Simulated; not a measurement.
All by the program, PBE, independent particles, without spin-orbit coupling, without spin polarisation; meshes and broadenings differ.

**Question.** Order these by static polarisability along x, highest first.
A. TeWS sheet (P3m1), 3.3 Å² an atom
B. Te2Mo sheet (P-6m2), 3.6 Å² an atom
C. Te2Pd sheet (P-3m1), 4.7 Å² an atom
D. ZnCl2 sheet (P-3m1), 3.8 Å² an atom

**Answer.** C (22.61 Å), B (10.97 Å), A (8.67 Å), D (1.44 Å).

For reference: Te2Pd sheet, least direct gap 0.57 eV, static polarisability 22.61 Å, strongest peak along the first axis at 1.03 eV; Te2Mo sheet, least direct gap 1.08 eV, static polarisability 10.97 Å, strongest peak along the first axis at 4.89 eV; TeWS sheet, least direct gap 1.54 eV, static polarisability 8.67 Å, strongest peak along the first axis at 3.62 eV; ZnCl2 sheet, least direct gap 4.48 eV, static polarisability 1.44 Å, strongest peak along the first axis at 7.58 eV.

Cells made by substitution are models, which may or may not match a known phase.

Wall times in the study that this comes from, which may hold more runs than are used here (PBE, 3 atoms, cutoff 420 eV), on shared hosts:

| run | formula | k-mesh | dense mesh | hardware | wall time |
| --- | --- | --- | --- | --- | --- |
| cell relaxation | Te2Pd | 8×8×1 | – | 4 threads of Intel Xeon Platinum 8259CL at 2.50GHz (Skylake/Cascade Lake) | 14 s |
| SCF and bands | Te2Pd | 8×8×1 | – | 4 threads of Intel Xeon Platinum 8259CL at 2.50GHz (Skylake/Cascade Lake) | 4.4 s |
| SCF and optical response | Te2Pd | 8×8×1 | 15×15×1 | 4 threads of Intel Xeon Platinum 8259CL at 2.50GHz (Skylake/Cascade Lake) | 28 s |
| cell relaxation | Te2Mo | 9×9×1 | – | 4 threads of Intel Xeon Platinum 8375C at 2.90GHz (Ice Lake) | 12 s |
| SCF and bands | Te2Mo | 9×9×1 | – | 4 threads of Intel Xeon Platinum 8375C at 2.90GHz (Ice Lake) | 3.8 s |
| SCF and optical response | Te2Mo | 9×9×1 | 15×15×1 | 4 threads of Intel Xeon Platinum 8375C at 2.90GHz (Ice Lake) | 18 s |
| cell relaxation | TeWS | 9×9×1 | – | 4 threads of AMD EPYC 7R43 (Zen 3) | 20 s |
| SCF and bands | TeWS | 9×9×1 | – | 4 threads of AMD EPYC 7R43 (Zen 3) | 11 s |
| SCF and optical response | TeWS | 9×9×1 | 18×18×1 | 4 threads of AMD EPYC 7R43 (Zen 3) | 74 s |
| cell relaxation | ZnCl2 | 8×8×1 | – | 4 threads of Intel Xeon Platinum 8488C (Sapphire Rapids) | 4.3 s |
| SCF and bands | ZnCl2 | 9×9×1 | – | 4 threads of Intel Xeon Platinum 8488C (Sapphire Rapids) | 1.9 s |
| SCF and optical response | ZnCl2 | 9×9×1 | 15×15×1 | 4 threads of Intel Xeon Platinum 8488C (Sapphire Rapids) | 13 s |
